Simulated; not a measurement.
# The substitutional impurity Zr_Sn in SnO2 (P4_2/mnm) at charge +1

One charge state (+1) of a substitutional impurity in SnO2 (P4_2/mnm), run in a cell of 72 host atoms with 1 Sn taken out and 1 Zr put in.

Method: plane-wave PAW DFT, r2SCAN; relaxation and single points of a defect supercell at fixed charge in a uniform background.

### Step 1. Starting point

The cell holds 72 atoms: 23 Sn, 48 O and 1 Zr. Its edges and angles: a = 9.516 Å, b = 9.516 Å, c = 9.602 Å, α = 90.0°, β = 90.0°, γ = 90.0°. It derives from SnO2 (space group P4_2/mnm). Nearest the centre at fractional (0.500, 0.500, 0.667): Zr68 at 0.00 Å, O71 at 2.06 Å, O18 at 2.06 Å, O28 at 2.07 Å, O45 at 2.07 Å, O34 at 2.07 Å, O51 at 2.07 Å, Sn62 at 3.20 Å. The cell carries charge +1.

Structure file:

```xyz
72
Lattice="9.5155 0.0000 0.0000 0.0000 9.5155 0.0000 0.0000 0.0000 9.6020" Properties=species:S:1:pos:R:3 pbc="T T T"
Sn    2.3789    2.3789    1.6003
Sn    0.0000    0.0000    0.0000
O     0.9233    3.8345    1.6003
O     3.8345    0.9233    1.6003
O     1.4556    1.4556    0.0000
O     3.3022    3.3022    0.0000
Sn    2.3789    2.3789    4.8010
Sn    0.0000    0.0000    3.2007
O     0.9233    3.8345    4.8010
O     3.8345    0.9233    4.8010
O     1.4556    1.4556    3.2007
O     3.3022    3.3022    3.2007
Sn    2.3789    2.3789    8.0017
Sn    0.0000    0.0000    6.4014
O     0.9233    3.8345    8.0017
O     3.8345    0.9233    8.0017
O     1.4556    1.4556    6.4014
O     3.3022    3.3022    6.4014
Sn    2.3789    7.1366    1.6003
Sn    0.0000    4.7578    0.0000
O     0.9233    8.5922    1.6003
O     3.8345    5.6810    1.6003
O     1.4556    6.2134    0.0000
O     3.3022    8.0599    0.0000
Sn    2.3789    7.1366    4.8010
Sn    0.0000    4.7578    3.2007
O     0.9233    8.5922    4.8010
O     3.8345    5.6810    4.8010
O     1.4556    6.2134    3.2007
O     3.3022    8.0599    3.2007
Sn    2.3789    7.1366    8.0017
Sn    0.0000    4.7578    6.4014
O     0.9233    8.5922    8.0017
O     3.8345    5.6810    8.0017
O     1.4556    6.2134    6.4014
O     3.3022    8.0599    6.4014
Sn    7.1366    2.3789    1.6003
Sn    4.7578    0.0000    0.0000
O     5.6810    3.8345    1.6003
O     8.5922    0.9233    1.6003
O     6.2134    1.4556    0.0000
O     8.0599    3.3022    0.0000
Sn    7.1366    2.3789    4.8010
Sn    4.7578    0.0000    3.2007
O     5.6810    3.8345    4.8010
O     8.5922    0.9233    4.8010
O     6.2134    1.4556    3.2007
O     8.0599    3.3022    3.2007
Sn    7.1366    2.3789    8.0017
Sn    4.7578    0.0000    6.4014
O     5.6810    3.8345    8.0017
O     8.5922    0.9233    8.0017
O     6.2134    1.4556    6.4014
O     8.0599    3.3022    6.4014
Sn    7.1366    7.1366    1.6003
Sn    4.7578    4.7578    0.0000
O     5.6810    8.5922    1.6003
O     8.5922    5.6810    1.6003
O     6.2134    6.2134    0.0000
O     8.0599    8.0599    0.0000
Sn    7.1366    7.1366    4.8010
Sn    4.7578    4.7578    3.2007
O     5.6810    8.5922    4.8010
O     8.5922    5.6810    4.8010
O     6.2134    6.2134    3.2007
O     8.0599    8.0599    3.2007
Sn    7.1366    7.1366    8.0017
Zr    4.7578    4.7578    6.4014
O     5.6810    8.5922    8.0017
O     8.5922    5.6810    8.0017
O     6.2134    6.2134    6.4014
O     8.0599    8.0599    6.4014
```

Known beforehand: the electronic dielectric constant, (4.60, 4.60, 4.91), and the static one, (13.48, 13.48, 10.42), from a response run on this crystal (DFPT, PBEsol) at that run's own cell.

The cell's shortest repeat is 9.5 Å.

The total moment is held at 1 μB.

### Step 2. Relaxing the atoms, r2SCAN

Each atom starts 0.05 Å or so off its site in a random direction: a symmetric start keeps its symmetry, and would miss off-centre moves and Jahn–Teller distortions. Forces are taken at one point at (¼, ¼, ¼). The cell holds 1 electron fewer than the neutral one, with a uniform background that keeps it neutral on the whole. The electron count is odd, so at least one spin is unpaired; this run locks the moment at 1 μB.

The input, qp1_M1.relax/input.yaml:

```yaml
crystal:
  lattice:
    - [4.75775154, 0.0, 0.0]
    - [0.0, 4.75775154, 0.0]
    - [0.0, 0.0, 3.20068146]
  atoms:
    - { symbol: Sn, position: [0.5, 0.5, 0.5] }
    - { symbol: Sn, position: [0.0, 0.0, 0.0] }
    - { symbol: O, position: [0.19405723, 0.80594277, 0.5] }
    - { symbol: O, position: [0.80594277, 0.19405723, 0.5] }
    - { symbol: O, position: [0.30594277, 0.30594277, 0.0] }
    - { symbol: O, position: [0.69405723, 0.69405723, 0.0] }
  supercell: [2, 2, 3]
  defects: [{ substitution: { at: 67, symbol: Zr } }]
total_charge: 1
basis:
  ecutwfc: 500
  xc_grid: 2
hamiltonian:
  xc: r2scan
  pseudopotentials: { kind: paw, paw: { folder: soft_1 } }
kpoints:
  mp_grid: { grid: [1, 1, 1], shift: [0.25, 0.25, 0.25] }
magnetization:
  spin_polarized: true
  initial_magnetization: 1
  spin_locking: { lock_magnetization: hard }
scf:
  occupations: { method: fixed }
  max_iter: 60
output:
  forces: true
  charged_corrections: { epsilon: [4.6, 4.6, 4.91], static_epsilon: [13.48, 13.48, 10.42] }
relax:
  f_tol: 0.02
  max_steps: 80
  random_displacement: { amplitude: 0.05, seed: 8769 }
checkpoint:
  write: "../qp1_M1.relax.run"
  compress: false
  write_wavefunctions: true
  write_every: 100000
```

Started as:

```sh
> dft run input.yaml --threads 4 --pin off --max-ram 15073MiB --backend cpu --events-out ev --progress --plain --runs-dir out
```

Numbers of over 12 decimals in the logs are rounded to 6 here.

Log:

```text
[... repeated set-up lines and file paths are left out, and long positions are rounded to six places ...]
Warning: This run holds its total moment fixed (magnetization.spin_locking.lock_magnetization: hard) and mixes its density by anderson or broyden (scf.mixing.algorithm, typed or taken by auto). [...]
Engine: dft, aarch64-unknown-linux-gnu
Pseudopotentials: kind: paw
Pseudopotential: Sn, paw, valence charge 14, recommended cutoff 500 eV (meta_gga), soft_1/Sn.paw
Pseudopotential: O, paw, valence charge 6, recommended cutoff 500 eV (meta_gga), soft_1/O.paw
Pseudopotential: Zr, paw, valence charge 12, recommended cutoff 500 eV (meta_gga), soft_1/Zr.paw
Functional definition: r2SCAN
  parameter k0 = 0.174
  parameter k1 = 0.065
  parameter a1 = 4.9479
  exchange = r2scan_x(k0 = k0, k1 = k1, a1 = a1)
  correlation = r2scan_c
Crystal: 72 atoms, lattice volume = 869.415 Å³
Basis set: ecut = 500 eV, 22119 PW (Γ), exchange–correlation on 144×144×144 points (8 copies of the dense FFT grid, shifted against one another)
Bands: 383, of which v1, the nominal top of the filled ones, is band 311 counted from 1 (310 counted from 0)
Symmetry: 1 space group operations
k-points: 1
Non-local potential: Sn, projectors of the file, l = 0: 2, l = 1: 2, l = 2: 2, l = 3: 1
Non-local potential: O, projectors of the file, l = 0: 2, l = 1: 2, l = 2: 1
Non-local potential: Zr, projectors of the file, l = 0: 3, l = 1: 2, l = 2: 2, l = 3: 1
PAW form: soft (Blöchl's): semilocal exchange-correlation on the pseudo side does not see the compensation charge
PAW frozen core: Sn, regenerated for the run's functional (the file was generated under x = pbe(κ = 0.804, μ = 0.219515), c = pbe(β = 0.066725))
PAW frozen core: O, regenerated for the run's functional (the file was generated under x = pbe(κ = 0.804, μ = 0.219515), c = pbe(β = 0.066725))
PAW frozen core: Zr, regenerated for the run's functional (the file was generated under x = pbe(κ = 0.804, μ = 0.219515), c = pbe(β = 0.066725))
PAW one-centre angular grid: Sn, 590 points (default); XC on 160 Gauss nodes
PAW one-centre angular grid: O, 302 points (default); XC on 160 Gauss nodes
PAW one-centre angular grid: Zr, 590 points (default); XC on 160 Gauss nodes
Initial density: superposition of atomic densities (chi_scale 0.1, normalization cell, long waves kept (reshape's long-wave potential 0.19 eV rms))
Starting moments: Σ|m| = 1 μB on 72 of 72 sites
Initial wavefunctions: pseudopotential atomic-orbital guess
Functional: x = r2scan, c = r2scan; τ floored in thin density (d = 2e-4 eV/Å³)
SCF iter   1: F=—  HF=-170404.466010 eV  |F-HF|=—  |Δ(HF+E_count)|=         —  Δρ=4.26e-2 (↑4.26e-2 ↓4.19e-2)  dr2=5.29e1  dr2_τ=1.55e0  dr2_m=3.93e-2  M=1.000 μB ∫|m|=1.060 μB  β_m=1.20  ethr=3.10e-3  ⟨swp⟩=4.0  Hψ=2438  notcnv=0  defer=140
preconditioner: auto → Resta (q_TF=auto, 2.579 Å⁻¹)  ε∞=3.3  [insulator: Δε(μ)=0.238 eV  Ē_g=20.761 eV  n_scr=250 (ndim 8)  ℏωp=31.3 eV  f_vac=0.000  ε∞_Penn≈3.3]
spin=Collinear: Resta preconditioning applied to the charge; magnetization (m = ρ↑ − ρ↓) channel mixes plain (no charge-response kernel on spin).
SCF iter   2: F=—  HF=-170399.315510 eV  |F-HF|=—  |Δ(HF+E_count)|=    5.15e0  Δρ=2.74e-2 (↑2.74e-2 ↓2.73e-2)  dr2=2.03e1  dr2_τ=1.30e-1  dr2_m=4.72e-3  M=1.000 μB ∫|m|=1.182 μB  β_m=1.20  ethr=3.10e-3  ⟨swp⟩=3.0  Hψ=1453  notcnv=0  defer=135  κ⁻¹=1.0e0(r=1)
SCF iter   3: F=—  HF=-170399.072178 eV  |F-HF|=—  |Δ(HF+E_count)|=   2.43e-1  Δρ=1.36e-2 (↑1.35e-2 ↓1.36e-2)  dr2=3.46e0  dr2_τ=4.51e-2  dr2_m=1.70e-3  M=1.000 μB ∫|m|=1.198 μB  β_m=1.20  ethr=3.10e-3  ⟨swp⟩=2.5  Hψ=886  notcnv=0  defer=139  κ⁻¹=8.7e-2(r=2)
SCF iter   4: F=—  HF=-170399.316727 eV  |F-HF|=—  |Δ(HF+E_count)|=   2.45e-1  Δρ=6.70e-3 (↑6.70e-3 ↓6.66e-3)  dr2=6.63e-1  dr2_τ=1.74e-2  dr2_m=6.18e-4  M=1.000 μB ∫|m|=1.198 μB  β_m=1.20  ethr=5.56e-4  ⟨swp⟩=3.5  Hψ=1258  notcnv=0  defer=141  κ⁻¹=1.4e-2(r=3)
SCF iter   5: F=—  HF=-170399.412081 eV  |F-HF|=—  |Δ(HF+E_count)|=   9.54e-2  Δρ=1.68e-3 (↑1.61e-3 ↓1.68e-3)  dr2=6.19e-2  dr2_τ=1.51e-3  dr2_m=1.17e-3  M=1.000 μB ∫|m|=1.196 μB  β_m=1.20  ethr=1.07e-4  ⟨swp⟩=2.0  Hψ=834  notcnv=0  defer=141  κ⁻¹=2.1e-3(r=4)
SCF iter   6: F=—  HF=-170399.430565 eV  |F-HF|=—  |Δ(HF+E_count)|=   1.85e-2  Δρ=8.90e-4 (↑8.71e-4 ↓8.90e-4)  dr2=1.84e-2  dr2_τ=3.86e-4  dr2_m=8.65e-5  M=1.000 μB ∫|m|=1.198 μB  β_m=1.20  ethr=9.97e-6  ⟨swp⟩=2.5  Hψ=1092  notcnv=0  defer=141  κ⁻¹=5.9e-4(r=5)
SCF iter   7: F=—  HF=-170399.438286 eV  |F-HF|=—  |Δ(HF+E_count)|=   7.72e-3  Δρ=4.58e-4 (↑4.31e-4 ↓4.58e-4)  dr2=3.64e-3  dr2_τ=9.67e-5  dr2_m=1.05e-4  M=1.000 μB ∫|m|=1.198 μB  β_m=1.20  ethr=2.97e-6  ⟨swp⟩=2.5  Hψ=1258  notcnv=0  defer=141  κ⁻¹=1.3e-4(r=6)
SCF iter   8: F=—  HF=-170399.440787 eV  |F-HF|=—  |Δ(HF+E_count)|=   2.50e-3  Δρ=2.42e-4 (↑2.26e-4 ↓2.42e-4)  dr2=9.14e-4  dr2_τ=2.37e-5  dr2_m=1.69e-5  M=1.000 μB ∫|m|=1.198 μB  β_m=1.20  ethr=5.87e-7  ⟨swp⟩=2.0  Hψ=1222  notcnv=0  defer=139  κ⁻¹=3.8e-5(r=7)
SCF iter   9: F=—  HF=-170399.441122 eV  |F-HF|=—  |Δ(HF+E_count)|=   3.35e-4  Δρ=1.27e-4 (↑1.27e-4 ↓1.26e-4)  dr2=3.33e-4  dr2_τ=6.61e-6  dr2_m=2.33e-6  M=1.000 μB ∫|m|=1.198 μB  β_m=1.20  ethr=1.47e-7  ⟨swp⟩=1.0  Hψ=632  notcnv=0  defer=139  κ⁻¹=7.1e-6(r=8)
SCF iter  10: F=—  HF=-170399.441213 eV  |F-HF|=—  |Δ(HF+E_count)|=   9.10e-5  Δρ=4.47e-5 (↑3.37e-5 ↓4.47e-5)  dr2=4.96e-5  dr2_τ=8.55e-7  dr2_m=1.86e-6  M=1.000 μB ∫|m|=1.198 μB  β_m=1.20  ethr=5.36e-8  ⟨swp⟩=2.0  Hψ=1253  notcnv=0  defer=141  κ⁻¹=2.8e-6(r=8)
SCF iter  11: F=—  HF=-170399.441220 eV  |F-HF|=—  |Δ(HF+E_count)|=   6.90e-6  Δρ=1.72e-5 (↑1.65e-5 ↓1.72e-5)  dr2=6.96e-6  dr2_τ=1.58e-7  dr2_m=2.13e-7  M=1.000 μB ∫|m|=1.198 μB  β_m=1.20  ethr=1.61e-9  ⟨swp⟩=2.0  Hψ=2561  notcnv=0  κ⁻¹=9.7e-6(r=8)
SCF iter  12: F=-170399.441222 eV  HF=-170399.441222 eV  |F-HF|=1.04e-7  |Δ(HF+E_count)|=   2.36e-6  Δρ=1.14e-5 (↑1.12e-5 ↓1.14e-5)  dr2=2.15e-6  dr2_τ=6.99e-8  dr2_m=2.25e-8  M=1.000 μB ∫|m|=1.198 μB  ethr=1.12e-9  ⟨swp⟩=3.0  Hψ=1654  notcnv=0
SCF 1 converged in 12 iterations: F = -170399.441222 eV  dr2 = 2.15e-6
  greatest PAW one-centre occupation: 1.005 electrons in one spin orbital (limit 2), on the Zr atom at site 67 (counted from 0), in its partial waves of l = 0
relax step   1: F+E_penalty+E_count = -170399.44122209 eV  Δ(F+E_penalty+E_count) = +0.000e0 eV  max|allowed force component| = 2.319e0 eV/Å  Δτ_max = 0.0000 Å  (12 SCF iters, dr2 threshold 1.00e-5 eV, accepted)
[... the SCF cycles and remarks between the steps are left out from here to the last step ...]
[...]
SCF iter   3: F=—  HF=-170401.153675 eV  |F-HF|=—  |Δ(HF+E_count)|=   5.53e-5  Δρ=1.25e-4 (↑1.25e-4 ↓1.24e-4)  dr2=2.71e-4  dr2_τ=4.73e-6  dr2_m=1.05e-7  M=1.000 μB ∫|m|=1.205 μB  β_m=1.20  ethr=1.44e-7  ⟨swp⟩=2.0  Hψ=1247  notcnv=0  defer=134  κ⁻¹=3.8e-2(r=2)
SCF iter   4: F=—  HF=-170401.153723 eV  |F-HF|=—  |Δ(HF+E_count)|=   4.83e-5  Δρ=4.14e-5 (↑4.13e-5 ↓4.14e-5)  dr2=4.42e-5  dr2_τ=6.53e-7  dr2_m=1.16e-7  M=1.000 μB ∫|m|=1.205 μB  β_m=1.20  ethr=4.37e-8  ⟨swp⟩=2.0  Hψ=1113  notcnv=0  defer=134  κ⁻¹=2.9e-3(r=3)
SCF iter   5: F=—  HF=-170401.154838 eV  |F-HF|=—  |Δ(HF+E_count)|=   1.12e-3  Δρ=2.18e-5 (↑2.16e-5 ↓2.18e-5)  dr2=1.46e-5  dr2_τ=1.32e-7  dr2_m=1.64e-8  M=1.000 μB ∫|m|=1.205 μB  β_m=1.20  ethr=7.12e-9  ⟨swp⟩=2.0  Hψ=1241  notcnv=0  defer=134  κ⁻¹=4.5e-4(r=4)
SCF iter   6: F=—  HF=-170401.154840 eV  |F-HF|=—  |Δ(HF+E_count)|=   2.27e-6  Δρ=7.09e-6 (↑6.98e-6 ↓7.09e-6)  dr2=1.45e-6  dr2_τ=2.34e-8  dr2_m=2.71e-8  M=1.000 μB ∫|m|=1.205 μB  β_m=1.20  ethr=2.35e-9  ⟨swp⟩=3.0  Hψ=1378  notcnv=0  defer=134  κ⁻¹=1.5e-4(r=5)
SCF iter   7: F=—  HF=-170401.154841 eV  |F-HF|=—  |Δ(HF+E_count)|=   2.57e-7  Δρ=3.27e-6 (↑3.08e-6 ↓3.27e-6)  dr2=1.77e-7  dr2_τ=4.52e-9  dr2_m=1.19e-9  M=1.000 μB ∫|m|=1.205 μB  β_m=1.20  ethr=2.34e-10  ⟨swp⟩=2.0  Hψ=1241  notcnv=0  defer=134  κ⁻¹=2.0e-5(r=6)
SCF iter   8: F=-170401.154841 eV  HF=-170401.154841 eV  |F-HF|=1.23e-7  |Δ(HF+E_count)|=   2.04e-7  Δρ=2.09e-6 (↑2.09e-6 ↓2.00e-6)  dr2=7.23e-8  dr2_τ=1.74e-9  dr2_m=3.62e-10  M=1.000 μB ∫|m|=1.205 μB  ethr=1.61e-11  ⟨swp⟩=3.0  Hψ=2016  notcnv=0
SCF 4 converged in 8 iterations: F = -170401.154841 eV  dr2 = 7.23e-8
relax step   4: F+E_penalty+E_count = -170401.15484102 eV  Δ(F+E_penalty+E_count) = -2.053e-3 eV  max|allowed force component| = 7.481e-3 eV/Å  Δτ_max = 0.0074 Å  (8 SCF iters, accepted)
NSCF: frozen V_eff on 1 k-points
the band table was solved once a step of the walk had ended and its energy, with any forces and stress, was formed, with the checks that follow a solve (3339 applications of the Hamiltonian). They found nothing against the state; [...]
iter 1 solved again at ethr=1.16e-11 eV; its pass at ethr=3.10e-3 eV (dr2=7.23e-8 eV) is discarded
SCF iter   1: F=—  HF=-170401.154841 eV  |F-HF|=—  |Δ(HF+E_count)|=         —  Δρ=2.09e-6 (↑2.09e-6 ↓2.00e-6)  dr2=7.22e-8  dr2_τ=1.74e-9  dr2_m=3.63e-10  M=1.000 μB ∫|m|=1.205 μB  β_m=1.20  ethr=1.16e-11  ⟨swp⟩=1.0  Hψ=2130  notcnv=0
SCF iter   2: F=-170401.154841 eV  HF=-170401.154841 eV  |F-HF|=6.96e-8  |Δ(HF+E_count)|=   6.47e-8  Δρ=1.56e-6 (↑1.55e-6 ↓1.56e-6)  dr2=4.45e-8  dr2_τ=9.29e-10  dr2_m=1.56e-11  M=1.000 μB ∫|m|=1.205 μB  ethr=1.16e-11  ⟨swp⟩=3.0  Hψ=1427  notcnv=0
SCF 5 converged in 2 iterations: F = -170401.154841 eV  dr2 = 4.45e-8
NSCF: frozen V_eff on 1 k-points
the band table was solved once a step of the walk had ended and its energy, with any forces and stress, was formed, with the checks that follow a solve (2436 applications of the Hamiltonian). They found nothing against the state; [...]
SCF converged after 2 iterations
Stability not checked: this state was not tested for a lower state beside it, because the mixer in use, unlike msr1, does not test its closes by its own steps (another_mixer; see scf.mixing.algorithm and scf.lower_state_search)
Magnetization: 1.0000 μB (311.0000 up, 310.0000 down)
Absolute magnetization: 1.2048 μB (∫|ρ↑−ρ↓|, with the PAW one-centre terms)
Spin contamination: 0.0006 ħ² per cell (⟨S²⟩ above its minimum at these occupations)
Per-site moments (μB) at R_I (Å): [(-0.000704057, 0.848445), (-0.000626682, 0.848203), (0.023995, 0.848484), [... 69 left out ...]
Free energy (F): -170401.154841 eV
Harris-Foulkes:  -170401.154841 eV  (|F-HF|=6.96e-8)
Internal energy: -170401.154841 eV  (E = F + TS)
E sigma→0 (E₀):  -170401.154841 eV
Fermi energy:    8.703319 (↑ 8.703319, ↓ 8.474670) eV
--- Per-component energies (eV) ---
  E_band       = -1990.168145
  E_kinetic    = 12387.191215
  E_local      = -38018.156429  (includes V_loc(G=0)·N_el)
  E_nonlocal   = 5898.608198
  E_hartree    = 17210.556970
  E_xc         = -6179.994741
  E_vxc        = -7016.238407  (∫ρ·V_xc dr)
  E_paw        = -112101.436506  (= ΣΔE_a)
  E_vpaw       = -10102.371423  (= ΣTr[D̂ρ^β])
  E_aug_tail   = 0.014625  (compensation charges beyond the density's cutoff)
  E_vtau       = 439.670244  (kinetic-family band-sum trace: ∫τ·v_τ [+ j·A + Jᵃ·Aᵃ] dr)
  E_ewald      = -49613.152644
  E_core_change = 15.214472  (= ΣΔE_core)
  E_smearing   = -0.000000  (= −TS)
  E_closure    = -0.000000  (closes the sum)
  E_deformation_potential = 17.742201  (in the stress; not in F)
  Σ components = -170401.154841   (vs F -170401.154841, Δ=0.00e0)
--- Forces (eV/Å), atoms counted from 1 ---
  atom   1  Sn     0.00585253     0.00621534    -0.00060810
  atom   2  Sn     0.00091678     0.00047042    -0.00110815
  [... 15 atoms left out ...]
  atom  18  O     -0.00212182    -0.00022325    -0.00056296
  [... 9 atoms left out ...]
  atom  28  O     -0.00201908    -0.00457025     0.00417467
  [... 5 atoms left out ...]
  atom  34  O      0.00008906     0.00226425    -0.00040901
  [... 10 atoms left out ...]
  atom  45  O      0.00028570    -0.00168622     0.00198487
  [... 5 atoms left out ...]
  atom  51  O      0.00217248     0.00258541    -0.00136725
  [... 1 atom left out ...]
  atom  53  O      0.00159359     0.00033047    -0.00059402
  [... 2 atoms left out ...]
  atom  56  Sn    -0.00022903    -0.00422868    -0.00031683
  [... 5 atoms left out ...]
  atom  62  Sn     0.00086818     0.00466632    -0.00065486
  [... 5 atoms left out ...]
  atom  68  Zr     0.00440061     0.00081035    -0.00213536
  [... 2 atoms left out ...]
  atom  71  O     -0.00006069    -0.00427392     0.00428147
  [... 1 atom left out ...]
  max |Σ_I F_I| component: 8.44e-4 eV/Å
--- Charged-cell corrections in eV (Makov–Payne, q = +1.000 e, ε = [13.480, 13.480, 10.420]) ---
  F (periodic)     = -170401.154841  (uncorrected; the corrections below are reported, never added to it)
  E_corr1          = +0.171879  (monopole, q²α_M/2ε̄L, of the cell on which ε is isotropic)
  F Makov-Payne    = -170400.982962  (F + E_corr1; no measured alignment; for a localised charge, not one spread in a band: unchecked)
  no potential alignment in this run, which stands beside a crystal: run the host's input off dft write-host-input, and read the two finished runs by dft place-levels (neither reads a slab, a wire or a sheet, whose cell leaves a vacuum)
--- Band table (eV) ---
  k-point 0 ↑: bands = ["-40.1436", "-17.7909", "-17.6387", "-17.6132", [... 375 left out ...] "20.6966", "20.7181", "20.9245", "20.9472"]
  k-point 0 ↓: bands = ["-40.1475", "-17.7936", "-17.6419", "-17.6183", [... 375 left out ...] "20.7055", "20.7308", "20.9332", "20.9617"]
--- Relaxed structure (4 steps of the walk, 4 accepted, 0 SCFs on fresh bases) ---
  F+E_penalty+E_count = -170401.15484102 eV   max|allowed force component| = 7.481e-3 eV/Å
  atoms:
    - { symbol: Sn, position: [0.250520, 0.250795, 0.166666] }
    - { symbol: Sn, position: [6.353945395757826e-7, 0.000326, 0.000248] }
    [... 15 atoms left out ...]
    - { symbol: O, position: [0.344845, 0.345121, 0.666691] }
    [... 9 atoms left out ...]
    - { symbol: O, position: [0.401900, 0.598466, 0.497116] }
    [... 5 atoms left out ...]
    - { symbol: O, position: [0.401940, 0.598510, 0.836143] }
    [... 10 atoms left out ...]
    - { symbol: O, position: [0.598110, 0.402179, 0.497211] }
    [... 5 atoms left out ...]
    - { symbol: O, position: [0.598159, 0.402263, 0.836110] }
    [... 1 atom left out ...]
    - { symbol: O, position: [0.652555, 0.153899, 0.666654] }
    [... 2 atoms left out ...]
    - { symbol: Sn, position: [0.500025, 0.500350, 0.001098] }
    [... 5 atoms left out ...]
    - { symbol: Sn, position: [0.500086, 0.500302, 0.332215] }
    [... 5 atoms left out ...]
    - { symbol: Zr, position: [0.499968, 0.500398, 0.666651] }
    [... 2 atoms left out ...]
    - { symbol: O, position: [0.655217, 0.655611, 0.666560] }
    [... 1 atom left out ...]
```

It took 5.8 min on 4 threads of Arm Neoverse V1, shared host; peak memory 4.9 GiB; 23 min of CPU time.

The steps of the relaxation:

| step | energy less that of the first step (eV) | largest force component (eV/Å) |
| --- | --- | --- |
| 1 | 0.0000 | 2.3194 |
| 2 | -1.4056 | 0.8694 |
| 3 | -1.7116 | 0.0454 |
| 4 | -1.7136 | 0.0075 |

The atoms that moved most (Å, from the sites as typed, ahead of the random displacement, the mean shift of all atoms taken out):

| atom | dx | dy | dz | length |
| --- | --- | --- | --- | --- |
| O28 | -0.011 | 0.010 | -0.028 | 0.031 |
| O34 | -0.010 | 0.011 | 0.027 | 0.031 |
| O51 | 0.010 | -0.010 | 0.027 | 0.030 |
| O45 | 0.010 | -0.011 | -0.027 | 0.030 |
| O71 | 0.021 | 0.022 | -0.001 | 0.030 |
| O18 | -0.021 | -0.021 | 0.000 | 0.030 |
| Sn61 | 0.013 | 0.013 | -0.002 | 0.019 |
| Sn7 | -0.013 | -0.013 | -0.001 | 0.019 |

The largest force component ends at 0.0075 eV/Å, within the tolerance of 0.02 eV/Å. The energy fell by 1.71 eV, counted from the randomly displaced start.

Neighbours of Zr68 at the end:

| atom | distance (Å) |
| --- | --- |
| O18 | 2.089 |
| O71 | 2.089 |
| O34 | 2.095 |
| O28 | 2.096 |
| O51 | 2.096 |
| O45 | 2.096 |
| Sn62 | 3.211 |
| Sn56 | 3.211 |

[end of part 1 of 2]

[Logs are printed without paths, hosts, clocks, repeated set-up lines and the standing remarks that a program may print on its own settings, such as how far it seeks lower states.]

[Hosts, paths, dates, database ids (printed as entryN), source tags and the programs' standing remarks are cut or masked in the printed files.]

[A defect's name tells the site on which it was built; relaxed atoms can leave that site.]

[For some hosts the program warned that the k-mesh of the response run may be too coarse for force constants and the static dielectric constant; such warnings are not shown here.]
